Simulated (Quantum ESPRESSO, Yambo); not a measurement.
# MgF2 (Sellaite): G0W0 on several meshes in Yambo, part 2 of 2

Wanted: mesh dependence of G0W0 for MgF2 (Sellaite).

Quantum ESPRESSO 7.5 and Yambo 5.3.0; PBE and many-body steps on it, plane waves. Known limits of the many-body steps: not at the basis limit; coarse k mesh.

So far. Step 5 (Empty states on the mesh, 2×2×4 mesh, 92 bands): On this mesh the gap is 7.151 eV. Step 7 (2×2×4): Against G0W0 in Yambo (2×2×2 mesh, 92 bands, screening to 122.5 eV, Godby-Needs plasmon pole), the gap moves by +0.001 eV.

## (8) Empty states on the mesh, 4×4×6 mesh, 92 bands

This step: Quantum ESPRESSO 7.5; DFT, PBE, plane waves, norm-conserving pseudopotentials.

pw.in

```
&control
  calculation = 'nscf'
  prefix = 'x'
  outdir = 'o'
  pseudo_dir = 'pseudo'
/
&system
  ibrav = 0
  nat = 6
  ntyp = 2
  ecutwfc = 76.0
  nbnd = 92
  force_symmorphic = .true.
/
&electrons
  conv_thr = 1e-9
  electron_maxstep = 80
  diago_full_acc = .true.
  diago_thr_init = 5e-6
/
ATOMIC_SPECIES
  Mg 24.305 Mg.upf
  F 18.998 F.upf
CELL_PARAMETERS angstrom
  4.6250000000 0.0000000000 0.0000000000
  0.0000000000 4.6250000000 0.0000000000
  0.0000000000 0.0000000000 3.0520000000
ATOMIC_POSITIONS crystal
  Mg 0.0000000000 0.0000000000 0.0000000000
  Mg 0.5000000000 0.5000000000 0.5000000000
  F 0.3030000000 0.3030000000 0.0000000000
  F 0.1970000000 0.8030000000 0.5000000000
  F 0.6970000000 0.6970000000 0.0000000000
  F 0.8030000000 0.1970000000 0.5000000000
K_POINTS automatic
  4 4 6 0 0 0
```

Run with:

```sh
> OMP_NUM_THREADS=1 mpirun -n 8 pw.x -nk 4 -in pw.in > pw.out
```

What it wrote:

```text
[banner, memory and clock lines left out]
Program PWSCF v.7.5 starts

     Atomic positions and unit cell read from directory:
     o/x.save/

     Message from routine setup:
     using ibrav=0 with symmetry is DISCOURAGED, use correct ibrav instead

     bravais-lattice index     =            0
     lattice parameter (alat)  =       8.7400  a.u.
     unit-cell volume          =     440.5595 (a.u.)^3
     number of atoms/cell      =            6
     number of atomic types    =            2
     number of electrons       =        48.00
[...]
59.5526  61.3492  62.3394  62.3394

          k = 0.0000 0.0000 0.2526 (  4928 PWs)   bands (ev):

[...]
60.1116  61.1492  61.1492  61.3736

          k = 0.0000 0.0000 0.5051 (  4920 PWs)   bands (ev):

[...]
49.8471  49.9019  51.5349  52.6230  52.6230  52.9032  53.2320  53.3351
    55.9157  56.7361  56.7361  57.3173  58.9679  58.9679  59.6793  59.6793
    60.2262  60.5811  60.7402  60.8338

          k = 0.0000 0.0000-0.7577 (  4944 PWs)   bands (ev):

     [... further k-points ...]

     highest occupied, lowest unoccupied level (ev):     2.4127    9.5641

     XML data file, pseudopotentials, collected wavefunctions
```

Elapsed: 10 s, on 8 MPI ranks of Arm Neoverse V2, shared host; peak memory 0.53 GiB; 82 s of CPU time.

Numbers from this step:

```yaml
gap: 7.151 eV
k_of_the_valence_top: 0, 0, 0
k_of_the_conduction_bottom: 0, 0, 0
least_direct_gap: 7.151 eV
k_points_computed: 28
lowest_point_of_the_top_converged_band_above_the_valence_top: 55.7057 eV
```

On this mesh the gap is 7.151 eV.

## (9) Conversion and set-up

This step: Yambo 5.3.0; conversion and set-up on PBE, plane waves, norm-conserving pseudopotentials.

Run with:

```sh
> (cd o/x.save; p2y > p2y.log; mv SAVE ../..); yambo > setup.log
```

What it wrote:

```text
 Yambo, version 5.3.0

 [02] CORE Variables Setup
 =========================

  [02.01] Unit cells
  ==================

  Cell kind             :  Unknown
  Atoms in the cell     :  Mg  F
  number of Mg atoms    :  2
  number of F  atoms    :   4

  List of atomic masses
  Mass of Mg    :  24.30500
  Mass of F     :  18.99800

  List of atomic coordinates    : [cc]
  Mg1       :  0.000000  0.000000  0.000000  order 1
  Mg2       :  4.369992  4.369992  2.883722  order 2
  F1       :  2.648215  2.648215  0.000000  order 3
  F2       :  1.721777  7.018207  2.883722  order 4
[...]
K/Q-points units:
 rlu = crystal or reduced units; cc = cartesian coordinates; iku = interal k-units

 Q [ 1]         [rlu]:  0.000000  0.000000  0.000000
 Q [ 2]         [rlu]:  0.000000  0.000000  0.166667
 Q [ 3]         [rlu]:  0.000000  0.000000  0.333333
[...]
Q [ 8]         [rlu]:  0.000000  0.250000 -0.500000
 Q [ 9]         [rlu]:  0.000000 -0.500000  0.000000
 Q [10]         [rlu]:  0.000000 -0.500000  0.166667
     [... 16 further rows ...]
 Q [27]         [rlu]: -0.250000  0.250000 -0.333333
 Q [28]         [rlu]: -0.250000  0.250000  0.500000

  [03.01] X indexes
  =================

   [03.01.01] Sigma indexes
   ========================

 [06] Game Over & Game summary
```

## (10) 4×4×6

This step: G0W0 on PBE, plane waves, norm-conserving pseudopotentials.

gw15.in

```
HF_and_locXC
gw0
dyson
ppa
em1d
rim_cut
RandQpts= 1000000
RandGvec= 1 RL
EXXRLvcs= 76 Ry
VXCRLvcs= 304 Ry
Chimod= "HARTREE"
% BndsRnXp
 1 | 92 |
%
NGsBlkXp= 9 Ry
% LongDrXp
 1 | 1 | 1 |
%
% GbndRnge
 1 | 92 |
%
DysSolver= "n"
ExtendOut
PPAPntXp= 27.21138 eV
% QPkrange
 1 | 1 | 23 | 26 |
%
```

Run with:

```sh
> OMP_NUM_THREADS=2 mpirun -n 4 yambo -F gw15.in -J gw15 -C gw15 > gw15.log
```

What it wrote:

```text
 Yambo, version 5.3.0

 [02] CORE Variables Setup
 =========================

  [... cell, symmetries and grids as in the set-up ...]

  [02.05] Energies & Occupations
  ==============================

  [X] === General ===
  [X] Electronic Temperature                        :  0.000000  0.000000 [eV K]
  [X] Bosonic    Temperature                        :  0.000000  0.000000 [eV K]
  [X] Finite Temperature mode                       : no
  [X] El. density                                   :  0.73525E+24 [cm-3]
[...]
Sx RL components                                 :   4937

   QP @ state[ 1 ] K range                          :  1  1
   QP @ state[ 1 ] b range                          :  23  26
   GF energies kind                                 : Perdew, Burke & Ernzerhof(X)+Perdew, Burke & Ernzerhof(C)
   GF WF`s kind                                     : Perdew, Burke & Ernzerhof(X)+Perdew, Burke & Ernzerhof(C)
   Xs energies kind                                 : Perdew, Burke & Ernzerhof(X)+Perdew, Burke & Ernzerhof(C)
   Xs WF`s kind                                     : Perdew, Burke & Ernzerhof(X)+Perdew, Burke & Ernzerhof(C)

 [11] Game Over & Game summary
```

This step gave:

- G0W0 gap on the points computed: 11.16 eV
- starting gap on the mesh: 7.151 eV
- k of the valence top: 0, 0, 0
- k of the conduction bottom: 0, 0, 0
- least direct G0W0 gap on the computed points: 11.16 eV

Against G0W0 in Yambo (2×2×2 mesh, 92 bands, screening to 122.5 eV, Godby-Needs plasmon pole), the gap moves by +0.085 eV.

## (11) Empty states on the mesh, 6×6×8 mesh, 92 bands

This step: Quantum ESPRESSO 7.5; DFT, PBE, plane waves, norm-conserving pseudopotentials.

pw.in: that of step 8 with these lines changed.

```diff
@@ -35,2 +35,2 @@
 K_POINTS automatic
-  4 4 6 0 0 0
+  6 6 8 0 0 0
```

Run with:

```sh
> OMP_NUM_THREADS=1 mpirun -n 8 pw.x -nk 4 -in pw.in > pw.out
```

What it wrote:

```text
[banner, memory and clock lines left out]
Program PWSCF v.7.5 starts

     Atomic positions and unit cell read from directory:
     o/x.save/

     Message from routine setup:
     using ibrav=0 with symmetry is DISCOURAGED, use correct ibrav instead

     bravais-lattice index     =            0
     lattice parameter (alat)  =       8.7400  a.u.
     unit-cell volume          =     440.5595 (a.u.)^3
     number of atoms/cell      =            6
     number of atomic types    =            2
     number of electrons       =        48.00
[...]
59.5526  61.3492  62.3394  62.3394

          k = 0.0000 0.0000 0.1894 (  4908 PWs)   bands (ev):

[...]
59.8654  61.2727  61.9987  61.9987

          k = 0.0000 0.0000 0.3788 (  4904 PWs)   bands (ev):

[...]
49.5599  49.8998  51.3504  52.5278  53.1708  54.0069  54.0069  55.5216
    56.4860  56.4860  57.1613  58.1707  58.2117  58.2117  58.3372  59.7524
    59.7524  60.1759  60.6917  61.6825

          k = 0.0000 0.0000 0.5683 (  4936 PWs)   bands (ev):

     [... further k-points ...]

     highest occupied, lowest unoccupied level (ev):     2.4127    9.5641

     XML data file, pseudopotentials, collected wavefunctions
```

It took 24 s on 8 MPI ranks; peak memory 0.53 GiB.

This step gave:

```yaml
gap: 7.151 eV
k_of_the_valence_top: 0, 0, 0
k_of_the_conduction_bottom: 0, 0, 0
least_direct_gap: 7.151 eV
k_points_computed: 65
lowest_point_of_the_top_converged_band_above_the_valence_top: 55.7057 eV
```

On this mesh the gap is 7.151 eV.

## (12) Conversion and set-up

This step: Yambo 5.3.0; conversion and set-up on PBE, plane waves, norm-conserving pseudopotentials.

Run with:

```sh
> (cd o/x.save; p2y > p2y.log; mv SAVE ../..); yambo > setup.log
```

What it wrote:

```text
 Yambo, version 5.3.0

 [02] CORE Variables Setup
 =========================

  [02.01] Unit cells
  ==================

  Cell kind             :  Unknown
  Atoms in the cell     :  Mg  F
  number of Mg atoms    :  2
  number of F  atoms    :   4

  List of atomic masses
  Mass of Mg    :  24.30500
  Mass of F     :  18.99800

  List of atomic coordinates    : [cc]
  Mg1       :  0.000000  0.000000  0.000000  order 1
  Mg2       :  4.369992  4.369992  2.883722  order 2
  F1       :  2.648215  2.648215  0.000000  order 3
  F2       :  1.721777  7.018207  2.883722  order 4
[...]
Q [ 1]         [rlu]:  0.000000  0.000000  0.000000
 Q [ 2]         [rlu]:  0.000000  0.000000  0.125000
 Q [ 3]         [rlu]:  0.000000  0.000000  0.250000
[...]
Q [ 8]         [rlu]:  0.000000  0.166667  0.250000
 Q [ 9]         [rlu]:  0.000000  0.166667  0.375000
 Q [10]         [rlu]:  0.000000  0.166667 -0.500000
     [... 38 further rows ...]
 Q [49]         [rlu]: -0.500000 -0.500000  0.375000
 Q [50]         [rlu]: -0.500000 -0.500000 -0.500000

 Remaining 15 points informations can be written running with -fatlog

  [03.01] X indexes
  =================

   [03.01.01] Sigma indexes
   ========================

 [06] Game Over & Game summary
```

## (13) 6×6×8

This step: G0W0 on PBE, plane waves, norm-conserving pseudopotentials.

gw16.in

```
HF_and_locXC
gw0
dyson
ppa
em1d
rim_cut
RandQpts= 1000000
RandGvec= 1 RL
EXXRLvcs= 76 Ry
VXCRLvcs= 304 Ry
Chimod= "HARTREE"
% BndsRnXp
 1 | 92 |
%
NGsBlkXp= 9 Ry
% LongDrXp
 1 | 1 | 1 |
%
% GbndRnge
 1 | 92 |
%
DysSolver= "n"
ExtendOut
PPAPntXp= 27.21138 eV
% QPkrange
 1 | 1 | 23 | 26 |
%
```

Run with:

```sh
> OMP_NUM_THREADS=2 mpirun -n 4 yambo -F gw16.in -J gw16 -C gw16 > gw16.log
```

What it wrote:

```text
 Yambo, version 5.3.0

 [02] CORE Variables Setup
 =========================

  [... cell, symmetries and grids as in the set-up ...]

  [02.05] Energies & Occupations
  ==============================

  [X] === General ===
  [X] Electronic Temperature                        :  0.000000  0.000000 [eV K]
  [X] Bosonic    Temperature                        :  0.000000  0.000000 [eV K]
  [X] Finite Temperature mode                       : no
  [X] El. density                                   :  0.73525E+24 [cm-3]
[...]
Sx RL components                                 :   4937

   QP @ state[ 1 ] K range                          :  1  1
   QP @ state[ 1 ] b range                          :  23  26
   GF energies kind                                 : Perdew, Burke & Ernzerhof(X)+Perdew, Burke & Ernzerhof(C)
   GF WF`s kind                                     : Perdew, Burke & Ernzerhof(X)+Perdew, Burke & Ernzerhof(C)
   Xs energies kind                                 : Perdew, Burke & Ernzerhof(X)+Perdew, Burke & Ernzerhof(C)
   Xs WF`s kind                                     : Perdew, Burke & Ernzerhof(X)+Perdew, Burke & Ernzerhof(C)

 [11] Game Over & Game summary
```

Numbers from this step:

| Item | Value |
| --- | --- |
| G0W0 gap on the points computed | 11.18 eV |
| starting gap on the mesh | 7.151 eV |
| k of the valence top | 0, 0, 0 |
| k of the conduction bottom | 0, 0, 0 |
| least direct G0W0 gap on the computed points | 11.18 eV |

Against G0W0 in Yambo (2×2×2 mesh, 92 bands, screening to 122.5 eV, Godby-Needs plasmon pole), the gap moves by +0.105 eV.

## (14) Side by side

| run | mesh | bands | screening cutoff (eV) | DFT gap (eV) | gap on the mesh (eV) | direct (eV) |
| --- | --- | --- | --- | --- | --- | --- |
| 2×2×2 | 2×2×2 | 92 | 122.5 | 7.151 | 11.079 | 11.079 |
| 2×2×4 | 2×2×4 | 92 | 122.5 | 7.151 | 11.080 | 11.080 |
| 4×4×6 | 4×4×6 | 92 | 122.5 | 7.151 | 11.165 | 11.165 |
| 6×6×8 | 6×6×8 | 92 | 122.5 | 7.151 | 11.184 | 11.184 |

## (15) Summary of results

```json
{"2×2×2": "11.079 eV", "2×2×4": "11.080 eV", "4×4×6": "11.165 eV", "6×6×8": "11.184 eV", "known limits": "not at the basis limit; coarse k mesh"}
```

**Reading.** 2×2×4: no change against 2×2×2. 4×4×6: +0.085 eV against 2×2×2. 6×6×8: +0.105 eV against 2×2×2. Bands and cutoff are finite, so the gap is not at the basis limit. The miss can reach some tenths of an eV and take either sign; the mesh is an error of its own. In the G0W0 runs levels were corrected at 1 k point alone, so a gap called «on the mesh» is the least over those, and an edge elsewhere would be missed. The 2×2×2 mesh is coarse for this cell, which bears on the long-range parts of exchange and screening.

[Paths, hosts, dates, memory and timing lines, banners, echoed tables and standing remarks are left out of the program output.]

[Logs are printed without paths, hosts, clocks, repeated set-up lines and the standing remarks that a program may print on its own settings, such as how far it seeks lower states.]

[Runs of the session that timed out or met a known fault of the program may be left out.]

[Hosts, paths, dates, database ids (printed as entryN), source tags and the programs' standing remarks are cut or masked in the printed files.]
